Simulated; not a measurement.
# Monolayer DyClO: surface electronic structure, part 2 of 4

Aim: the bands that angle-resolved photoemission would see on monolayer DyClO, and the vacuum level. Spin–orbit coupling is left out of the bands unless a step names it.

DFT, LDA+U, plane-wave PAW, default files, scalar-relativistic.

So far, gap on the k-mesh (eV): step 2 (the crystal that the slab is cut from) 3.67.

In doubt: a part-filled 4f shell, where there is one, can sit in one of many states, so energies may not be the lowest and differences between runs may mislead; derivatives with an open 4f shell can jump between states, which bears on forces and vibrations.

## Step 3: Relaxing the atoms

System of this step: DyClO. The cell holds 6 atoms: 2 Cl, 2 Dy and 2 O. Its edges and angles: a = 3.789 Å, b = 3.789 Å, c = 21.300 Å, α = 90.0°, β = 90.0°, γ = 120.0°. It derives from DyClO. How the cell was made: sheets cut from a layered crystal; 1 sheet. Regions: L1, 1 atom (1 Cl); L2, 1 atom (1 Dy); L3, 1 atom (1 O); in, 2 atoms (1 O and 1 Dy); rest, 1 atom (1 Cl). Vacuum lies along c.

The cut or typed positions aren't at rest, and spectra shift with geometry, so the relaxation comes first. A dispersion term is on. Its parameters are those fitted for PBE, a rough choice beside LDA, which binds strongly by itself.

The input, input.yaml:

```yaml
crystal:
  lattice:
    - [3.789194169, 0.0, 0.0]
    - [-1.894597084, 3.28153841, 0.0]
    - [0.0, 0.0, 21.3000755565]
  atoms:
    - { symbol: Cl, position: [0.333333333, 0.666666667, 0.647888573] }
    - { symbol: Dy, position: [0.0, 0.0, 0.566735527], spin: 5.0 }
    - { symbol: O, position: [0.666666667, 0.333333333, 0.539610786] }
    - { symbol: O, position: [0.0, 0.0, 0.460389214] }
    - { symbol: Dy, position: [0.666666667, 0.333333333, 0.433264473], spin: 5.0 }
    - { symbol: Cl, position: [0.333333333, 0.666666667, 0.352111427] }
magnetization:
  spin_polarized: true
kpoints:
  mp_grid: { grid: [6, 6, 1] }
scf:
  occupations: { method: fermi_dirac, width: 0.02 }
  n_extra_bands: 8
hamiltonian:
  xc: lda
  pseudopotentials: { kind: paw }
  dispersion: d3bj
  hubbard: [{ species: Dy, l: f, u_eff: 6 }]
output:
  forces: true
  write_potential: true
  volumetric_format: []
relax:
  f_tol: 0.03
  max_steps: 45
```

On the command line:

```console
$ dft run input.yaml --threads 4 --pin off --max-ram 12288MiB --backend cpu --events-out ev --progress --plain --runs-dir out
```

Numbers of over 12 decimals in the logs are rounded to 6 here.

Output:

```text
[...]
Warning: the engine holds no damping parameters fitted to this dispersion correction and functional, so the run takes those fitted to pbe (hamiltonian.dispersion, under Limitations)
[...]
Crystal: 6 atoms, lattice volume = 264.853 Å³
Basis set: ecut = 420 eV, 5183 PW (Γ)
Bands: 41, of which v1, the nominal top of the filled ones, is band 33 counted from 1 (32 counted from 0)
Symmetry: 12 space group operations
[...]
k-points: 7 of 36
[...]
Starting moments: Σ|m| = 10 μB on 2 of 6 sites
[...]
SCF iter   1: F=—  HF=-23989.512374 eV  |F-HF|=—  |Δ(HF+E_count)|=         —  Δρ=1.93e-1 (↑8.70e-2 ↓1.93e-1)  dr2=4.99e1  dr2_m=4.28e1  M=11.992 μB ∫|m|=12.082 μB  β_m=1.00  ethr=3.10e-3  ⟨swp⟩=6.9  Hψ=2473  notcnv=0
[...]
SCF iter   9: F=—  HF=-23991.503330 eV  |F-HF|=—  |Δ(HF+E_count)|=   1.54e-1  Δρ=2.71e-4 (↑1.30e-4 ↓2.71e-4)  dr2=8.96e-5  dr2_m=5.63e-5  M=10.000 μB ∫|m|=10.100 μB  β_m=0.30  ethr=9.75e-7  ⟨swp⟩=2.4  Hψ=1132  notcnv=0  defer=13
[...]
spin-set hold released at iteration 9 (settled: charge residual and site-moment steps within their bounds): the magnetisation degrees of freedom join the quasi-Newton model from the next iteration; the mixer history was flushed
SCF iter  10: F=—  HF=-23991.588444 eV  |F-HF|=—  |Δ(HF+E_count)|=   8.51e-2  Δρ=4.83e-4 (↑1.24e-4 ↓4.83e-4)  dr2=1.23e-4  dr2_m=1.70e-4  M=10.000 μB ∫|m|=10.104 μB  β_m=0.65  ethr=3.41e-8  ⟨swp⟩=16.3  Hψ=7585  notcnv=0
[...]
SCF iter  32: F=-23992.281633 eV  HF=-23992.281633 eV  |F-HF|=1.49e-8  |Δ(HF+E_count)|=   1.28e-6  Δρ=1.28e-6 (↑2.52e-7 ↓1.28e-6)  dr2=4.94e-9  dr2_m=8.30e-10  M=10.000 μB ∫|m|=10.122 μB  ethr=3.07e-11  ⟨swp⟩=9.4  Hψ=5142  notcnv=0
SCF 1 converged in 32 iterations: F = -23992.281633 eV  dr2 = 4.94e-9
[...]
relax step   1: F+E_penalty+E_count = -23992.28163336 eV  Δ(F+E_penalty+E_count) = +0.000e0 eV  max|allowed force component| = 4.529e-1 eV/Å  Δτ_max = 0.0000 Å  (32 SCF iters, dr2 threshold 2.25e-5 eV, accepted)
[...]
Starting moments: Σ|m| = 10 μB on 2 of 6 sites; this step starts from the density that it was given
[...]
iter 1 solved again at ethr=3.75e-4 eV; its pass at ethr=3.10e-3 eV (dr2=2.47e-1 eV) is discarded
[...]
SCF iter   6: F=-23992.292607 eV  HF=-23992.292615 eV  |F-HF|=7.35e-6  |Δ(HF+E_count)|=   2.29e-5  Δρ=5.84e-5 (↑3.72e-5 ↓5.84e-5)  dr2=9.93e-6  dr2_m=3.85e-6  M=10.000 μB ∫|m|=10.111 μB  ethr=1.94e-8  ⟨swp⟩=13.3  Hψ=6550  notcnv=0
SCF 2 converged in 6 iterations: F = -23992.292607 eV  dr2 = 9.93e-6
relax step   2: F+E_penalty+E_count = -23992.29260750 eV  Δ(F+E_penalty+E_count) = -1.097e-2 eV  max|allowed force component| = 4.562e-1 eV/Å  Δτ_max = 0.1950 Å  (6 SCF iters, dr2 threshold 1.28e-5 eV, accepted)
SCF iter   1: F=—  HF=-23992.301182 eV  |F-HF|=—  |Δ(HF+E_count)|=         —  Δρ=1.06e-2 (↑6.34e-3 ↓1.06e-2)  dr2=5.22e-2  dr2_m=1.69e-1  M=10.000 μB ∫|m|=10.114 μB  β_m=0.30  ethr=8.50e-4  ⟨swp⟩=4.5  Hψ=1562  notcnv=0  defer=17
[...]
SCF iter   5: F=-23992.339806 eV  HF=-23992.339810 eV  |F-HF|=4.71e-6  |Δ(HF+E_count)|=   7.81e-5  Δρ=4.97e-5 (↑4.75e-5 ↓4.97e-5)  dr2=8.93e-6  dr2_m=3.08e-6  M=10.000 μB ∫|m|=10.116 μB  ethr=1.97e-8  ⟨swp⟩=14.1  Hψ=6454  notcnv=0
SCF 3 converged in 5 iterations: F = -23992.339806 eV  dr2 = 8.93e-6
relax step   3: F+E_penalty+E_count = -23992.33980563 eV  Δ(F+E_penalty+E_count) = -4.720e-2 eV  max|allowed force component| = 9.241e-2 eV/Å  Δτ_max = 0.0913 Å  (5 SCF iters, dr2 threshold 1.30e-5 eV, accepted)
[...]
relax step   4: F+E_penalty+E_count = -23992.34075969 eV  Δ(F+E_penalty+E_count) = -9.541e-4 eV  max|allowed force component| = 4.030e-2 eV/Å  Δτ_max = 0.0056 Å  (10 SCF iters, accepted)
[...]
relax step   5: F+E_penalty+E_count = -23992.34094795 eV  Δ(F+E_penalty+E_count) = -1.883e-4 eV  max|allowed force component| = 9.369e-3 eV/Å  Δτ_max = 0.0032 Å  (6 SCF iters, accepted)
[...]
relax step   6: F+E_penalty+E_count = -23992.62729785 eV  Δ(F+E_penalty+E_count) = -2.863e-1 eV  max|allowed force component| = 5.996e-2 eV/Å  Δτ_max = 0.0000 Å  (3 SCF iters, accepted)
[...]
relax step   7: F+E_penalty+E_count = -23992.62702189 eV  Δ(F+E_penalty+E_count) = +2.760e-4 eV  max|allowed force component| = 8.623e-2 eV/Å  Δτ_max = 0.0144 Å  (7 SCF iters, rejected (line search))
[...]
relax step   8: F+E_penalty+E_count = -23992.62772769 eV  Δ(F+E_penalty+E_count) = -4.298e-4 eV  max|allowed force component| = 7.063e-3 eV/Å  Δτ_max = 0.0070 Å  (6 SCF iters, accepted)
SCF iter   1: F=—  HF=-23992.627529 eV  |F-HF|=—  |Δ(HF+E_count)|=         —  Δρ=2.66e-4 (↑2.66e-4 ↓2.66e-4)  dr2=1.74e-5  dr2_m=1.61e-4  M=0.000 μB ∫|m|=10.099 μB  β_m=0.30  ethr=3.96e-7  ⟨swp⟩=2.1  Hψ=3651  notcnv=0  defer=88
[...]
SCF iter   5: F=-23992.627737 eV  HF=-23992.627737 eV  |F-HF|=2.49e-9  |Δ(HF+E_count)|=   6.41e-8  Δρ=1.09e-6 (↑1.09e-6 ↓1.08e-6)  dr2=3.17e-9  dr2_m=1.85e-9  M=0.000 μB ∫|m|=10.099 μB  ethr=1.52e-10  ⟨swp⟩=10.0  Hψ=14385  notcnv=0
SCF 10 converged in 5 iterations: F = -23992.627737 eV  dr2 = 3.17e-9
relax step   9: F+E_penalty+E_count = -23992.62773678 eV  Δ(F+E_penalty+E_count) = -9.090e-6 eV  max|allowed force component| = 4.476e-3 eV/Å  Δτ_max = 0.0013 Å  (5 SCF iters, accepted)
[...]
SCF converged after 5 iterations
Magnetization: 0.0000 μB (33.0000 up, 33.0000 down)
Absolute magnetization: 10.0944 μB (∫|ρ↑−ρ↓|, with the PAW one-centre terms)
[...]
Per-site moments (μB) at R_I (Å): [(-0.00586935, 1.131570), (4.898695, 0.912856), (-0.00456204, 0.912856), (0.00456201, 0.912856), (-4.898695, 0.912856), (0.00586934, 1.131570)]
Free energy (F): -23992.627737 eV
[...]
Internal energy: -23992.627737 eV  (E = F + TS)
E sigma→0 (E₀):  -23992.627737 eV
Fermi energy:    0.354831 eV
[...]
--- Forces (eV/Å), atoms counted from 1 ---
  atom   1  Cl     0.00039650     0.00022917    -0.00063462
  atom   2  Dy    -0.00447546    -0.00258422     0.00072753
  atom   3  O      0.00379399     0.00219059     0.00204377
  atom   4  O     -0.00379408    -0.00219036    -0.00204357
  atom   5  Dy     0.00447550     0.00258390    -0.00072905
  atom   6  Cl    -0.00039654    -0.00022910     0.00063586
  max |Σ_I F_I| component: 9.65e-8 eV/Å
--- Band table (eV; the first three rows and the last of 40) ---
  k-point 0 ↑: bands = [... 29 lower, -1.9995, -1.9851, -1.8255, -1.7396, 2.4279, 2.6298, 2.6545, 2.9286, ... 4 higher]
  k-point 1 ↑: bands = [... 29 lower, -2.3341, -2.2255, -2.0353, -1.6334, 2.4202, 2.6270, 2.6362, 2.9289, ... 4 higher]
  k-point 2 ↑: bands = [... 29 lower, -2.5236, -2.2686, -2.2028, -1.8800, 2.3926, 2.6124, 2.6399, 2.9230, ... 4 higher]
  k-point 19 ↓: bands = [... 29 lower, -2.7033, -2.3301, -2.3116, -2.0495, 2.3732, 2.6063, 2.6524, 2.8883, ... 4 higher]
Occupation matrices written to <dir>
[...]
--- Relaxed structure (9 steps of the walk, 8 accepted, 0 SCFs on fresh bases) ---
  F+E_penalty+E_count = -23992.62773678 eV   max|allowed force component| = 4.476e-3 eV/Å
  atoms:
    - { symbol: Cl, position: [0.331023, 0.665512, 0.642820] }
    - { symbol: Dy, position: [-0.00126354, -0.000631769, 0.565013] }
    - { symbol: O, position: [0.665870, 0.332935, 0.538883] }
    - { symbol: O, position: [0.000796583, 0.000398325, 0.461117] }
    - { symbol: Dy, position: [0.667930, 0.333965, 0.434987] }
    - { symbol: Cl, position: [0.335643, 0.667822, 0.357180] }
[...]
SCF iter   3: F=-23992.627737 eV  HF=-23992.627737 eV  |F-HF|=4.26e-9  |Δ(HF+E_count)|=   2.18e-9  Δρ=6.62e-7 (↑6.62e-7 ↓6.50e-7)  dr2=7.11e-10  dr2_m=6.56e-10  M=0.000 μB ∫|m|=10.099 μB  ethr=7.57e-12  ⟨swp⟩=1.6  Hψ=4501  notcnv=0
SCF 1 converged in 3 iterations: F = -23992.627737 eV  dr2 = 7.11e-10
Symmetry: 4 space group operations
k-points: 13 of 36
SCF iter   1: F=—  HF=-23989.614150 eV  |F-HF|=—  |Δ(HF+E_count)|=         —  Δρ=1.91e-1 (↑8.86e-2 ↓1.91e-1)  dr2=4.74e1  dr2_m=4.26e1  M=11.769 μB ∫|m|=11.865 μB  β_m=1.00  ethr=3.10e-3  ⟨swp⟩=7.0  Hψ=4642  notcnv=0
[...]
SCF iter  80: F=—  HF=-23992.571690 eV  |F-HF|=—  |Δ(HF+E_count)|=   2.98e-4  Δρ=3.84e-5 (↑1.10e-5 ↓3.84e-5)  dr2=2.22e-
```

Elapsed: 2.8 min, on 4 threads of AMD EPYC 9R45 (Zen 5), shared host; peak memory 1.5 GiB; 10 min of CPU time.

Step by step:

```
step  energy less that of the first step (eV)  largest force component (eV/Å)
   1                                   0.0000                          0.4529
   2                                  -0.0110                          0.4562
   3                                  -0.0582                          0.0924
   4                                  -0.0591                          0.0403
   5                                  -0.0593                          0.0094
   6                                  -0.3457                          0.0600
   7                                  -0.3454                          0.0862
   8                                  -0.3461                          0.0071
   9                                  -0.3461                          0.0045
   9                                  -0.3461                          0.0045
```

Relaxation step 7 was tried and not accepted.

The atoms that moved most (Å):

```
atom      dx      dy      dz  length
 Cl1  -0.007  -0.004  -0.108   0.108
 Cl6   0.007   0.004   0.108   0.108
 Dy5   0.004   0.002   0.037   0.037
 Dy2  -0.004  -0.002  -0.037   0.037
  O4   0.002   0.001   0.016   0.016
  O3  -0.002  -0.001  -0.016   0.016
```

The relaxed structure:

```xyz
6
Lattice="3.7892 0.0000 0.0000 -1.8946 3.2815 0.0000 0.0000 0.0000 21.3001" Properties=species:S:1:pos:R:3
Cl   -0.0066    2.1839   13.6921
Dy   -0.0036   -0.0021   12.0348
O     1.8923    1.0925   11.4782
O     0.0023    0.0013    9.8218
Dy    1.8982    1.0959    9.2653
Cl    0.0066    2.1915    7.6080
```

This step gave:

```yaml
free_energy: -23992.6277 eV
fermi_energy: 0.3548 eV
absolute_magnetization: 10.09 μB
site_moments: -0.005869, 4.899, -0.004562, 0.004562, -4.899, 0.005869 μB
symmetry_operations: 1
gap_on_the_k_mesh: 3.983 eV
ionisation_potential_upper_face: 8.015 eV
upper_vacuum_level_less_the_lowest_empty_level_kohn_sham_affinity: 4.032 eV
ionisation_potential_lower_face: 8.015 eV
```

The relaxation ends 58 meV an atom lower, with a largest force component of 0.0045 eV/Å.

## Step 4: Bands by layer

The main run: bands along the zone's path, the projected DOS and the planar potential.

The input, input.yaml:

```yaml
crystal:
  lattice:
    - [3.7891941689, -3.0e-10, 0.0]
    - [-1.8945970842, 3.2815384103, 0.0]
    - [0.0, 0.0, 21.3000755565]
  atoms:
    - { symbol: Cl, position: [0.3310234028, 0.6655117333, 0.6428199405] }
    - { symbol: Dy, position: [-0.0012635389, -0.0006317693, 0.5650125595], spin: 5.0 }
    - { symbol: O, position: [0.6658700508, 0.33293504, 0.5388825106] }
    - { symbol: O, position: [0.0007965835, 0.0003983247, 0.4611174918] }
    - { symbol: Dy, position: [0.6679301931, 0.3339650885, 0.4349874427], spin: 5.0 }
    - { symbol: Cl, position: [0.3356433089, 0.6678215828, 0.3571800549] }
magnetization:
  spin_polarized: true
kpoints:
  mp_grid: { grid: [12, 12, 1] }
scf:
  occupations: { method: fermi_dirac, width: 0.02 }
  n_extra_bands: 8
hamiltonian:
  xc: lda
  pseudopotentials: { kind: paw }
  hubbard: [{ species: Dy, l: f, u_eff: 6 }]
output:
  forces: true
  write_potential: true
  volumetric_format: []
  efg: { contact_densities: true }
  dos:
    projected: true
    de: 0.05
    e_range: [-30, 12]
    method: { smearing: { sigma: 0.12, scheme: gaussian } }
  eigenstates:
    kpoints:
      - [0.33333333, 0.33333333, 0.0]
      - [0.31666667, 0.31666667, 0.0]
      - [0.3, 0.3, 0.0]
      - [0.28333333, 0.28333333, 0.0]
      - [0.26666667, 0.26666667, 0.0]
      - [0.25, 0.25, 0.0]
      # [... 40 more points ...]
      - [0.36666667, 0.26666667, 0.0]
      - [0.35, 0.3, 0.0]
    e_range: [-8.0, 6.0]
    unfold:
      supercell_matrix: [[1, 0, 0], [0, 1, 0], [0, 0, 1]]
      layers:
        axis: 3
        edges: [0.169388, 0.429554, 0.570446, 0.572374, 0.830612]
```

Output:

```text
[...]
Crystal: 6 atoms, lattice volume = 264.853 Å³
Basis set: ecut = 420 eV, 5183 PW (Γ)
Bands: 48, of which v1, the nominal top of the filled ones, is band 33 counted from 1 (32 counted from 0)
Symmetry: 4 space group operations
[...]
k-points: 43 of 144
[...]
SCF iter   1: F=—  HF=-23996.161061 eV  |F-HF|=—  |Δ(HF+E_count)|=         —  Δρ=5.94e-2 (↑3.72e-2 ↓5.94e-2)  dr2=2.32e1  dr2_m=1.31e0  M=10.000 μB ∫|m|=10.052 μB  β_m=0.30  ethr=3.10e-3  ⟨swp⟩=6.7  Hψ=17467  notcnv=0  defer=63
[...]
SCF iter   7: F=—  HF=-23991.287381 eV  |F-HF|=—  |Δ(HF+E_count)|=   3.74e-4  Δρ=1.16e-4 (↑6.31e-5 ↓1.16e-4)  dr2=8.48e-5  dr2_m=5.51e-6  M=10.000 μB ∫|m|=10.094 μB  β_m=0.77  ethr=1.06e-6  ⟨swp⟩=2.1  Hψ=7521  notcnv=0  defer=2
Bands: 41, of which v1, the nominal top of the filled ones, is band 33 counted from 1 (32 counted from 0)
[...]
SCF iter   1: F=—  HF=-23991.367241 eV  |F-HF|=—  |Δ(HF+E_count)|=         —  Δρ=1.31e-2 (↑1.06e-4 ↓1.31e-2)  dr2=6.69e-2  dr2_m=1.05e-1  M=10.000 μB ∫|m|=10.087 μB  ethr=1.52e-6  ⟨swp⟩=13.0  Hψ=27628  notcnv=0
[...]
SCF iter  15: F=-23991.380192 eV  HF=-23991.380192 eV  |F-HF|=9.51e-9  |Δ(HF+E_count)|=   2.34e-9  Δρ=3.86e-7 (↑1.40e-7 ↓3.86e-7)  dr2=3.23e-10  dr2_m=8.62e-11  M=10.000 μB ∫|m|=10.104 μB  ethr=1.00e-12  ⟨swp⟩=7.7  Hψ=27959  notcnv=0
SCF 1 converged in 15 iterations: F = -23991.380192 eV  dr2 = 3.23e-10
[...]
Symmetry: 2 space group operations
k-points: 43 of 144 (time reversal used)
[...]
SCF iter   4: F=-23991.380200 eV  HF=-23991.380200 eV  |F-HF|=5.68e-10  |Δ(HF+E_count)|=   1.53e-6  Δρ=3.34e-7 (↑2.14e-7 ↓3.34e-7)  dr2=6.51e-10  dr2_m=1.81e-11  M=10.000 μB ∫|m|=10.103 μB  ethr=8.17e-11  ⟨swp⟩=1.1  Hψ=8040  notcnv=0
an SCF along what the orbitals of the run's state read of its open shells (or to have them read: on a GPU, or by another smearing), with 2 of the crystal's symmetry operations given up, reached no lower state that the run goes on to. This is no proof of a minimum
k-points: 74 of 144
[...]
SCF iter   3: F=-23991.380197 eV  HF=-23991.380197 eV  |F-HF|=1.09e-8  |Δ(HF+E_count)|=   3.86e-5  Δρ=3.64e-6 (↑2.96e-6 ↓3.64e-6)  dr2=2.94e-8  dr2_m=6.51e-9  M=10.000 μB ∫|m|=10.104 μB  ethr=1.52e-10  ⟨swp⟩=2.7  Hψ=24185  notcnv=0
[...]
SCF converged after 22 iterations (7 of them in the search for the orbital order of the open f shells)
an eigenvalue changed by more than its tolerance at an iteration that met the thresholds in force, so the SCF went on 4 times, its first undamped step at iteration 13 of the SCF that gives the result: the last check found none over its tolerance
Magnetization: 10.0000 μB (38.0000 up, 28.0000 down)
Absolute magnetization: 10.0987 μB (∫|ρ↑−ρ↓|, with the PAW one-centre terms)
[...]
Per-site moments (μB) at R_I (Å): [(-0.00590008, 1.131570), (4.898084, 0.912856), (-0.011540, 0.912856), (-0.011540, 0.912856), (4.898084, 0.912856), (-0.00590008, 1.131570)]
Free energy (F): -23991.380192 eV
[...]
Internal energy: -23991.380192 eV  (E = F + TS)
E sigma→0 (E₀):  -23991.380192 eV
Fermi energy:    0.368324 eV
[...]
--- Forces (eV/Å), atoms counted from 1 ---
  atom   1  Cl     0.00070986     0.00040984     0.08518425
  atom   2  Dy    -0.00400356    -0.00231146     0.07569810
  atom   3  O      0.00445464     0.00257189     0.01473818
  atom   4  O     -0.00445464    -0.00257189    -0.01473818
  atom   5  Dy     0.00400356     0.00231146    -0.07569810
  atom   6  Cl    -0.00070986    -0.00040984    -0.08518425
  max |Σ_I F_I| component: 1.39e-17 eV/Å
[...]
atom   1  Cl V_zz =    -0.248628   η = 0.8261   by run symmetry: allowed
[...]
atom   2  Dy V_zz =    -4.685183   η = 0.5091   by run symmetry: allowed
[...]
atom   3  O  V_zz =    -1.568276   η = 0.0885   by run symmetry: allowed
[...]
atom   4  O  V_zz =    -1.568276   η = 0.0885   by run symmetry: allowed
[...]
atom   5  Dy V_zz =    -4.685183   η = 0.5091   by run symmetry: allowed
[...]
atom   6  Cl V_zz =    -0.248628   η = 0.8261   by run symmetry: allowed
[...]
--- Band table (eV; the first three rows and the last of 86) ---
  k-point 0 ↑: bands = [... 29 lower, -3.9923, -3.9829, -3.7279, -2.8652, -2.0214, -2.0071, -1.9773, -1.9586, ... 4 higher]
  k-point 1 ↑: bands = [... 29 lower, -4.0736, -3.9070, -3.6066, -2.7395, -2.2914, -2.1265, -2.1127, -1.9697, ... 4 higher]
  k-point 2 ↑: bands = [... 29 lower, -4.1921, -3.6779, -3.4851, -2.7691, -2.5600, -2.3055, -2.2902, -2.0372, ... 4 higher]
  k-point 42 ↓: bands = [... 29 lower, 2.3954, 2.6142, 2.6440, 2.6539, 2.6569, 2.8446, 2.9762, 2.9986, ... 4 higher]
Occupation matrices written to <dir>
```

Elapsed: 86 s, on 4 threads; peak memory 3.6 GiB; 5.3 min of CPU time.

This step gave:

```yaml
free_energy: -23991.3802 eV
fermi_energy: 0.3683 eV
magnetization: 10.00 μB
absolute_magnetization: 10.10 μB
site_moments: -0.005900, 4.898, -0.01154, -0.01154, 4.898, -0.005900 μB
symmetry_operations: 4
gap_on_the_k_mesh: 3.857 eV
ionisation_potential_upper_face: 7.934 eV
upper_vacuum_level_less_the_lowest_empty_level_kohn_sham_affinity: 4.077 eV
ionisation_potential_lower_face: 7.934 eV
```

A(k,E), total, spin up over k along the path and E. Zero: valence-band maximum.

Ten even steps from '0' (0.0 eV⁻¹) to '9' (10.6 eV⁻¹), each cell a mean:
```
001111111000000011111111111100
000000111222222221100000000000
000001111111111111111100000000
001100000000000000000000011100
000000000000000000000000000000
000000000000000000000000000000
000000000000000000000000000000
000000000000000000000000000000
000000000000000000000000000000
000000000000000000000000000000
000000000000000000000000000000
000000111112221111100000000000
223343344455555443344444433322
444333323321112333334444444444
333222321110000112322122223433
333443222233333222234444443223
333333444433333444432211122333
111111111112221111111000001111
000000000000000000000111110000
111111111111111111111111111111
555555555555555555555555555555
888888999999999999988888888888
```
Columns: k along the path (Å⁻¹) from 0 to 2.62; rows upwards: E (eV) from -5.78 to 6.27.

A(k,E), total, spin dn over k along the path and E. Zero: valence-band maximum.

Values in eV⁻¹, 12 rows by 16 columns, each cell a mean:
```
0.8 0.7 1.0 1.7 2.3 2.6 2.4 2.5 2.5 2.0 1.6 1.0 0.7 0.6 0.6 0.8
4.9 5.1 5.1 4.6 4.5 4.6 4.8 4.7 4.5 4.5 4.6 4.9 5.0 5.1 5.1 4.9
5.3 5.1 5.0 5.0 5.0 5.0 5.0 5.0 5.0 5.0 5.0 5.1 5.1 5.1 5.1 5.3
0.2 0.2 0.2 0.2 0.2 0.2 0.2 0.2 0.2 0.2 0.2 0.2 0.2 0.2 0.2 0.2
0.1 0.1 0.1 0.1 0.1 0.1 0.1 0.1 0.1 0.1 0.1 0.1 0.1 0.1 0.1 0.1
0.1 0.2 0.2 0.2 0.2 0.3 0.3 0.3 0.2 0.2 0.2 0.2 0.2 0.2 0.2 0.1
1.4 1.7 2.2 2.6 2.9 3.6 4.3 3.9 3.1 2.8 2.5 2.3 2.2 2.1 1.7 1.4
5.9 5.3 4.7 4.4 3.9 2.8 1.9 2.4 3.5 4.1 4.4 4.8 5.0 5.2 5.6 5.9
6.0 6.4 6.4 6.1 5.9 6.0 6.1 6.1 5.9 6.1 6.6 6.7 6.5 6.5 6.3 6.0
2.0 1.9 1.9 2.1 2.4 2.7 2.8 2.7 2.6 2.1 1.6 1.2 1.1 1.2 1.5 2.0
0.1 0.1 0.1 0.1 0.1 0.1 0.1 0.1 0.1 0.1 0.2 0.3 0.5 0.4 0.2 0.1
0.1 0.1 0.1 0.1 0.1 0.1 0.1 0.1 0.1 0.1 0.1 0.1 0.1 0.1 0.1 0.1
```
Columns: k along the path (Å⁻¹) from 0 to 2.62; rows upwards: E (eV) from -5.78 to 6.27.

A(k,E), top over k along the path and E. Zero: valence-band maximum.

Ten even steps from '0' (0.03 eV⁻¹) to '9' (3.90 eV⁻¹), each cell a mean:
```
111111112221112222221111111111
000000111222222221110000000000
000111111111111111111111111000
333333333333333333333333333333
221111111111111111111111111122
000000000000000000000000000000
000000000000000000000000000000
000000000000000000000000000000
000000000000000000000000000000
000000000000000000000000000000
000000000000000000000000000000
000001122234443322110000000000
222445567799999776655433333222
776666557643234675567999998777
888766664333333446654445567998
766776544445554334567766665567
333333333333333333333333333333
222111111111111111111000001122
000000000000000000000111110000
000000000000000000000000000000
222222222222222222222222222222
333333333333333333333333333333
```
Columns: k along the path (Å⁻¹) from 0 to 2.62; rows upwards: E (eV) from -5.78 to 6.27.

(Part 2 of 4 ends here.)

[Logs are printed without paths, hosts, clocks, repeated set-up lines and the standing remarks that a program may print on its own settings, such as how far it seeks lower states.]

[Hosts, paths, dates, database ids (printed as entryN), source tags and the programs' standing remarks are cut or masked in the printed files.]

[Maps of the electrostatic potential energy from the program leave out the sawtooth potential of an applied field or a dipole correction, so their vacuum need not be flat; work functions include it.]
